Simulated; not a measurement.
## As (R-3m, 2 atoms in the cell): free strain along a against strain, fitted and tested on a withheld row

The database entry behind the starting cell differs from later determinations by our own check (old inner coordinate), so it need not match the best structure at ambient conditions.

System: As (R-3m, 2 atoms in the cell), 2 As in the cell. From the study “As (R-3m, 2 atoms in the cell): modes against uniaxial strain along c”.

Method: DFT PBEsol, scalar-relativistic, plane waves, PAW; PAW set soft_1. Settings shared by all rows: cutoff 420 eV, 15×15×15 k-mesh. The PAW files were made for PBE; the program adapts parts of them to the functional of the run, but their partial waves stay those of PBE, an approximation that was not tested in this session. Only the zone centre was solved, so an instability at another wavevector cannot show here.

Stress is positive in compression; energies are extrapolated to zero smearing, and E0 is that at rest; the edges not held and the atoms are relaxed in each cell; all runs use 15×15×15 k points and Methfessel-Paxton smearing of 0.2 eV.

Results; the value marked ? is withheld:

```tsv
strain (%)	free strain along a (%)
-4	0.669
-3	0.490
-2	0.320
-1	?
0	0.000
1	-0.144
2	-0.291
3	-0.440
4	-0.594
```

Q: What free strain along a should the row at strain = -1 % hold? Fit a suitable law to the other rows.

**Law.** A free edge answers a strain in proportion at first, so a cubic holds the ratio and its change. In symbols, y = c0 + c1 x + c2 x² + c3 x³, both in %, with free strain along a in %.

**Fit.** Least squares on 8 rows gives c0 = 0.0043736, c1 = -0.15102, c2 = 0.0021434 and c3 = -4.3037e-4.

```tsv
strain (%)	computed	fit	computed − fit
-4	0.669	0.6703	-0.0013
-3	0.490	0.4883	0.0017
-2	0.320	0.3184	0.0016
0	0.000	0.0044	-0.0044
1	-0.144	-0.1449	0.0009
2	-0.291	-0.2925	0.0015
3	-0.440	-0.4410	0.0010
4	-0.594	-0.5930	-0.0010
```

At zero strain the ratio is −c1 = 0.151, the Poisson ratio for this pair of directions.

**Prediction.** At strain = -1 % the law predicts 0.1580 %. The computed value is 0.158 %, within one unit of its last digit of the prediction. The row lies between fitted rows, so this is an interpolation. The miss is of the size of the rounding of the printed values.

Wall times in the study that this comes from, which may hold more runs than are used here (PBEsol, As, 2 atoms, k-mesh 15×15×15, cutoff 420 eV), all on 4 threads of Intel Xeon at 2.50GHz (Skylake/Cascade Lake), shared host:

| run | runs | wall time |
| --- | --- | --- |
| cell relaxation | 10 | 24 s to 1.9 min each |
| DFPT phonons | 9 | 1.9 to 2.3 min each |

[Logs are printed without paths, hosts, clocks, repeated set-up lines and the standing remarks that a program may print on its own settings, such as how far it seeks lower states.]

[Hosts, paths, dates, database ids (printed as entryN), source tags and the programs' standing remarks are cut or masked in the printed files.]
